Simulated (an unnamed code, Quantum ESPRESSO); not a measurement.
**K2Se (Fm-3m): modes at Γ and the response to a field**

Aim: the zone-centre modes of K2Se (Fm-3m).

Calculated with Quantum ESPRESSO 7.5; DFT LDA, scalar-relativistic, plane waves, PseudoDojo norm-conserving pseudopotentials.

Report form: the programs' logs are mostly left out.

### 1. Set-up

Symmetry: Fm-3m, No. 225, cubic system. The conventional cell has a = 7.676 Å, b = 7.676 Å, c = 7.676 Å, α = 90.00°, β = 90.00°, γ = 90.00°. K has 4 Se at 3.32 Å nearest. Se has 8 K at 3.32 Å nearest. Farther neighbours and most contacts between anions are not listed.

### 2. A first look

A cheap run with smearing and empty bands tells whether the crystal has a gap, which decides between fixed occupations and smearing later on.

probe.in reads:

```
 &control
    calculation='scf',
    prefix='x',
    outdir='./tmp',
    pseudo_dir='./pseudo',
    tprnfor=.true.,
    tstress=.true.,
    verbosity='high',
 /
 &system
    ibrav=0,
    nat=3,
    ntyp=2,
    ecutwfc=78.0,
    occupations='smearing',
    smearing='gaussian',
    degauss=0.01,
 /
 &electrons
    conv_thr=1.0d-07,
    mixing_beta=0.7,
    electron_maxstep=100,
 /
ATOMIC_SPECIES
 K      39.0983  K.upf
 Se     78.9710  Se.upf
CELL_PARAMETERS angstrom
    -3.838000000    0.000000000    3.838000000
     0.000000000    3.838000000    3.838000000
    -3.838000000    3.838000000    0.000000000
ATOMIC_POSITIONS crystal
 K      0.750000000   0.750000000   0.750000000
 K      0.250000000   0.250000000   0.250000000
 Se     0.000000000   0.000000000   0.000000000
K_POINTS automatic
 4 4 4 0 0 0
```

The run is started by

```
$ OMP_NUM_THREADS=1 mpirun -n 4 pw.x -nk 4 -in probe.in > probe.out
```

Read from the output:

* volume per atom: 37.69 Å³
* pressure: -1.612 GPa
* gap on the k-mesh: 1.895 eV

A gap of 1.9 eV opens on this mesh, so the crystal is taken as an insulator; the start stands at -1.6 GPa.

### 3. Relaxation

Frequencies change by per cents with a per cent of volume, so the structure is first brought to rest at this level of theory.

relax.in reads:

```
 &control
    calculation='vc-relax',
    prefix='x',
    outdir='./tmp',
    pseudo_dir='./pseudo',
    tprnfor=.true.,
    tstress=.true.,
    forc_conv_thr=2.0d-05,
    etot_conv_thr=1.0d-07,
    nstep=40,
 /
 &system
    ibrav=0,
    nat=3,
    ntyp=2,
    ecutwfc=78.0,
    occupations='fixed',
    nbnd=19,
 /
 &electrons
    conv_thr=1.0d-11,
    mixing_beta=0.7,
    electron_maxstep=100,
 /
 &ions
 /
 &cell
    press_conv_thr=0.1,
 /
ATOMIC_SPECIES
 K      39.0983  K.upf
 Se     78.9710  Se.upf
CELL_PARAMETERS angstrom
    -3.838000000    0.000000000    3.838000000
     0.000000000    3.838000000    3.838000000
    -3.838000000    3.838000000    0.000000000
ATOMIC_POSITIONS crystal
 K      0.750000000   0.750000000   0.750000000
 K      0.250000000   0.250000000   0.250000000
 Se     0.000000000   0.000000000   0.000000000
K_POINTS automatic
 6 6 6 0 0 0
```

The run is started by

```
$ OMP_NUM_THREADS=1 mpirun -n 4 pw.x -nk 4 -in relax.in > relax.out
```

Step by step:

| step | energy less that of the first step (eV) | largest force (eV/Å) | pressure (GPa) | volume (Å³) |
| --- | --- | --- | --- | --- |
| 1 | 0.0000 | 0.0000 | -1.62 | 113.07 |
| 2 | -0.0090 | 0.0000 | -1.48 | 112.14 |
| 3 | -0.0210 | 0.0000 | -1.28 | 110.75 |
| 4 | -0.0354 | 0.0000 | -0.96 | 108.70 |
| 5 | -0.0486 | 0.0000 | -0.43 | 105.66 |
| 6 | -0.0517 | 0.0000 | 0.03 | 103.27 |
| 7 | -0.0517 | 0.0000 | 0.00 | 103.42 |
| 8 | -0.0517 | 0.0000 | 0.00 | 103.42 |
| 9 | -0.0483 | 0.0000 | -0.12 | 103.42 |

```csv
"conventional cell, symmetrised",before,after,change
a (Å),7.676,7.451,-2.9 %
b (Å),7.676,7.451,-2.9 %
c (Å),7.676,7.451,-2.9 %
volume (Å³/atom),37.69,34.47,-8.5 %
```

Final coordinates:

```
CELL_PARAMETERS angstrom
-3.72555 0.00000 3.72555
0.00000 3.72555 3.72555
-3.72555 3.72555 0.00000
ATOMIC_POSITIONS crystal
K 0.75000 0.75000 0.75000
K 0.25000 0.25000 0.25000
Se 0.00000 0.00000 0.00000
```

The last row of the table of steps is pw.x's closing run on a basis chosen anew for the final cell, so its energy can jump.

Numbers from this step:

| Item | Value |
| --- | --- |
| volume per atom | 34.47 Å³ |
| pressure | -0.123 GPa |
| gap on the k-mesh | 2.075 eV |

The volume changes by -8.5 % from the cell with which this run began.

### 4. Ground state

Perturbation theory inherits every error of the wavefunctions, so the threshold is set near the limit of the arithmetic. With a gap, occupations are fixed, which also allows the response to an electric field.

scf.in reads:

```
 &control
    calculation='scf',
    prefix='x',
    outdir='./tmp',
    pseudo_dir='./pseudo',
    tprnfor=.true.,
    tstress=.true.,
 /
 &system
    ibrav=0,
    nat=3,
    ntyp=2,
    ecutwfc=78.0,
    occupations='fixed',
    nbnd=19,
 /
 &electrons
    conv_thr=1.0d-12,
    mixing_beta=0.7,
    electron_maxstep=100,
 /
ATOMIC_SPECIES
 K      39.0983  K.upf
 Se     78.9710  Se.upf
CELL_PARAMETERS angstrom
    -3.725547025    0.000000000    3.725547025
     0.000000000    3.725547025    3.725547025
    -3.725547025    3.725547025    0.000000000
ATOMIC_POSITIONS crystal
 K      0.750000000   0.750000000   0.750000000
 K      0.250000000   0.250000000   0.250000000
 Se     0.000000000   0.000000000   0.000000000
K_POINTS automatic
 6 6 6 0 0 0
```

The run is started by

```
$ OMP_NUM_THREADS=1 mpirun -n 4 pw.x -nk 4 -in scf.in > scf.out
```

The cell stands at -0.12 GPa, close enough for phonons.

### 5. Zone-centre response

At q = 0 one unit cell holds all displacements; symmetry groups them into irreducible representations that are solved one by one. The response to a field gives ε∞ and the Born charges, which polar modes need.

ph.in reads:

```
phonons
 &inputph
    prefix='x',
    outdir='./tmp',
    fildyn='g.dyn',
    tr2_ph=1.0d-18,
    epsil=.true.,
 /
0.000000000 0.000000000 0.000000000
```

The run is started by

```
$ OMP_NUM_THREADS=1 mpirun -n 4 ph.x -nk 4 -in ph.in > ph.out
```

Numbers from this step:

```yaml
miss_of_the_charge_sum_rule: 0.001870 e
largest_acoustic_frequency_at_the_zone_centre_before_the_sum_rule: -2.62 cm⁻¹
highest_optical_zone_centre_mode_no_lo_to_term: 133.4 cm⁻¹
lowest_optical_zone_centre_mode: 127.4 cm⁻¹
mean_high_frequency_dielectric_constant: 3.441
largest_born_charge_in_size_third_of_the_trace: 1.862 e
```

Optical modes; normalised displacements of the dynamical-matrix file. The modes at Γ (shares of kinetic energy by element, %):

```csv
mode,frequency (cm⁻¹),symmetry,K %,Se %
1,127.4,T2g,100,0
2,127.4,T2g,100,0
3,127.4,T2g,100,0
4,133.5,T1u,50,50
5,133.5,T1u,50,50
6,133.5,T1u,50,50
```

Displacements in mode 1 (127.4 cm⁻¹), the largest set to 1:
```
K1  -0.27 -0.11 -1.00
K2   0.27  0.11  1.00
Se3  0.00  0.00  0.00
```

Displacements in mode 6 (133.5 cm⁻¹), the largest set to 1:
```
K1  -0.53 -0.22  1.00
K2  -0.53 -0.22  1.00
Se3  0.53  0.21 -0.99
```

Born charge (rows field, columns displacement), before the sum rule (e), principal values of the symmetric part by kind of site:

```
atom  atoms with these values    low  middle   high   mean
  K1                        2   0.93    0.93   0.93   0.93
 Se3                        1  -1.86   -1.86  -1.86  -1.86
```

In full for Se3:

```
-1.86  0.00  0.00
 0.00 -1.86  0.00
 0.00  0.00 -1.86
```

High-frequency dielectric tensor:

```
3.44 0.00 0.00
0.00 3.44 0.00
0.00 0.00 3.44
```

The acoustic modes at Γ come out as far as 2.6 cm⁻¹ from zero, where they should vanish, a small numerical error; the Born charges miss their sum rule by 0.0019 e, which is good.

### 6. Modes with the sum rule

A rigid shift of the crystal must cost nothing, but grids and finite bases break this; the acoustic sum rule is imposed before the matrix is diagonalised again. With Born charges the intensities follow, and the static dielectric tensor.

dynmat.in reads:

```
 &input
    fildyn='g.dyn',
    asr='simple',
    lperm=.true.,
 /
```

The run is started by

```
$ dynmat.x -in dynmat.in > dynmat.out
```

Numbers from this step:

* highest optical zone-centre mode (no LO-TO term): 133.5 cm⁻¹
* mean static dielectric constant: 5.796

Zone-centre frequencies as printed; negative means imaginary. Modes:

```
mode  frequency (cm⁻¹)
   1                 0
   2                 0
   3                 0
   4             127.4
   5             127.4
   6             127.4
   7             133.5
   8             133.5
   9             133.5
```

Degenerate modes summed, no LO-TO term. Infrared lines, with heights relative to the strongest:

```csv
position (cm⁻¹),lines merged,label,"IR intensity, relative"
127,3,T2g,0.0
133,3,T1u,100
```

Static dielectric tensor (ions relaxed, fixed cell):

```
5.80 0.00 0.00
0.00 5.80 0.00
0.00 0.00 5.80
```

The rule moves no optical mode by more than 0.1 cm⁻¹.

### 7. Sum rules set otherwise: a sum rule for molecules or wires on a crystal

This rule also removes rotations, which suits wires and not a crystal; it is tried to see the harm.

dynmat.in reads:

```
 &input
    fildyn='g.dyn',
    asr='one-dim',
    lperm=.true.,
 /
```

The run is started by

```
$ dynmat.x -in dynmat.in > dynmat.out
```

The program raised no error, yet the settings are not those of a careful run.

The fault: a sum rule for molecules or wires on a crystal; 1 optical mode is projected out to zero frequency, as if it were a rotation, and the static dielectric tensor is spoilt.

For a crystal the rule has to be 'simple' or 'crystal'.

Zone-centre frequencies as printed; negative means imaginary. Modes:

| mode | frequency (cm⁻¹) |
| --- | --- |
| 1 | 0 |
| 2 | 0 |
| 3 | 0 |
| 4 | 0 |
| 5 | 127.4 |
| 6 | 127.4 |
| 7 | 133.3 |
| 8 | 133.4 |
| 9 | 133.4 |

### 8. Modes along a direction of q (1 0 0)

A longitudinal polar mode sets up a macroscopic field that stiffens it; the term hangs on the direction from which q goes to zero.

dynmat.in reads:

```
 &input
    fildyn='g.dyn',
    asr='simple',
    q(1)=1.0,
    q(2)=0.0,
    q(3)=0.0,
 /
```

The run is started by

```
$ dynmat.x -in dynmat.in > dynmat.out
```

Read from the output:

```yaml
highest_mode_moved_by_the_lo_to_term: 173.2 cm⁻¹
```

Zone-centre frequencies as printed; negative means imaginary. Modes:

| mode | frequency (cm⁻¹) |
| --- | --- |
| 1 | 0 |
| 2 | 0 |
| 3 | 0 |
| 4 | 127.4 |
| 5 | 127.4 |
| 6 | 127.4 |
| 7 | 133.5 |
| 8 | 133.5 |
| 9 | 173.2 |

The field moves one mode, from 134 to 173 cm⁻¹; the others stay.

### 9. Cross-check with the unnamed code

A second program on the same cell, potentials, cutoff and meshes tests the implementation of the phonon response, not its convergence. Its field response is summed in its own way. Its k mesh is centred on Γ.

This step: DFT LDA, scalar-relativistic, plane waves, PseudoDojo norm-conserving pseudopotentials (unnamed code).

input.yaml reads:

```yaml
crystal:
  lattice:
    - [-3.725547025, 0.0, 3.725547025]
    - [0.0, 3.725547025, 3.725547025]
    - [-3.725547025, 3.725547025, 0.0]
  atoms:
    - { symbol: K, position: [0.75, 0.75, 0.75] }
    - { symbol: K, position: [0.25, 0.25, 0.25] }
    - { symbol: Se, position: [0.0, 0.0, 0.0] }
kpoints:
  mp_grid: { grid: [6, 6, 6] }
hamiltonian:
  xc: lda
  pseudopotentials: { kind: nc, accuracy: standard }
scf:
  occupations: { method: fixed }
output:
  eigenvalues: true
basis:
  ecutwfc: 1061.244
phonons:
  method: dfpt
  dielectric: true
  rigid_motions: translations
```

The run is started by

```
$ dft run input.yaml --threads 4 --pin off --max-ram 8192MiB --backend cpu --events-out ev --progress --plain --runs-dir out
```

It took 86 s on 4 threads; peak memory 1.8 GiB; 4.8 min of CPU time.

Numbers from this step:

```yaml
sum_rule_residual_before_enforcement: 1.17e-4 eV/Å²
miss_of_the_charge_sum_rule: 0.001154 e
estimated_error_of_the_dielectric_tensor: 0.007754
estimated_error_of_the_born_charges: 0.01835 e
mean_high_frequency_dielectric_constant: 3.428
mean_static_dielectric_constant: 5.784
highest_mode_moved_by_the_lo_to_term: 173.4 cm⁻¹
```

Transverse modes. Lines of the infrared spectrum (strongest = 100):

```csv
position (cm⁻¹),label,"IR intensity ((D/Å)²/amu), degenerate modes summed, relative"
127,T2g,0.0
134,T1u,100
```

### 10. Side by side: QE PseudoDojo and the unnamed code, PseudoDojo

Numbers from this step:

* root-mean-square difference: 0.03 cm⁻¹
* largest difference: 0.04 cm⁻¹

Frequencies side by side, by row:

```csv
q (reciprocal lattice),mode,QE PseudoDojo (cm⁻¹),"unnamed code, PseudoDojo (cm⁻¹)"
0 0 0,1,0,0
0 0 0,2,0,0
0 0 0,3,0,0
0 0 0,4,127.4,127.4
0 0 0,5,127.4,127.4
0 0 0,6,127.4,127.4
0 0 0,7,133.5,133.5
0 0 0,8,133.5,133.5
0 0 0,9,133.5,133.5
```

The two runs side by side. Further quantities:

```
                                                                               quantity  QE PseudoDojo  unnamed, PseudoDojo
                                                                                mean ε∞          3.441               3.428
largest Born charge in size (e; the first before, the second after the charge sum rule)          1.862               1.862
```

At the zone centre the largest difference (acoustic modes at Γ apart) is 0.03 % of the highest mode.

### 11. Outcome

```yaml
space_group_after_relaxation: Fm-3m
volume_per_atom: 34.5 Å³
gap_on_the_k_mesh: 2.08 eV
highest_optical_zone_centre_mode_no_lo_to_term: 133.5 cm⁻¹
lowest_optical_zone_centre_mode: 127.4 cm⁻¹
highest_mode_moved_by_the_lo_to_term: 173.2 cm⁻¹
mean_high_frequency_dielectric_constant: 3.44
largest_born_charge_in_size_third_of_the_trace: 1.86 e
mean_static_dielectric_constant: 5.80
imaginary_optical_modes_at_the_zone_centre_no_q_mesh_in_this_session: none
largest_difference_from_dft_pseudodojo: 0.04 cm⁻¹
```

At the LDA level the optical modes of K2Se (Fm-3m) at the zone centre (no LO-TO term) run from 127 to 133 cm⁻¹. Along the directions run, the highest mode that the macroscopic field moves lies at 173 cm⁻¹. Lattice motion raises the mean dielectric constant from 3.441 to 5.796. The Born charge of K is 0.93 e against a formal charge of +1, close to the ionic value. Of the 6 optical modes, 3 are Raman active alone and 3 are infrared active alone; inversion symmetry keeps the two sets apart. QE PseudoDojo and the unnamed code, PseudoDojo agree to 0.04 cm⁻¹ (0.03 % of the highest mode compared) on all solved modes but the acoustic ones at Γ, without the LO-TO term. These are harmonic frequencies at zero temperature: anharmonic shifts and linewidths and thermal expansion are left out. The relaxation ran at 78 Ry, under the 86 Ry recommended for these files; the stress of so short a basis can leave the cell about one per cent too small. The unnamed code warns that the cutoff lies 9 % under the one recommended for these files; agreement at one cutoff is not convergence.

[Host names and launcher messages were left out of these logs when they were recorded.]

[Logs are printed without paths, hosts, clocks, repeated set-up lines and the standing remarks that a program may print on its own settings, such as how far it seeks lower states.]

[Hosts, paths, dates, database ids (printed as entryN), source tags and the programs' standing remarks are cut or masked in the printed files.]
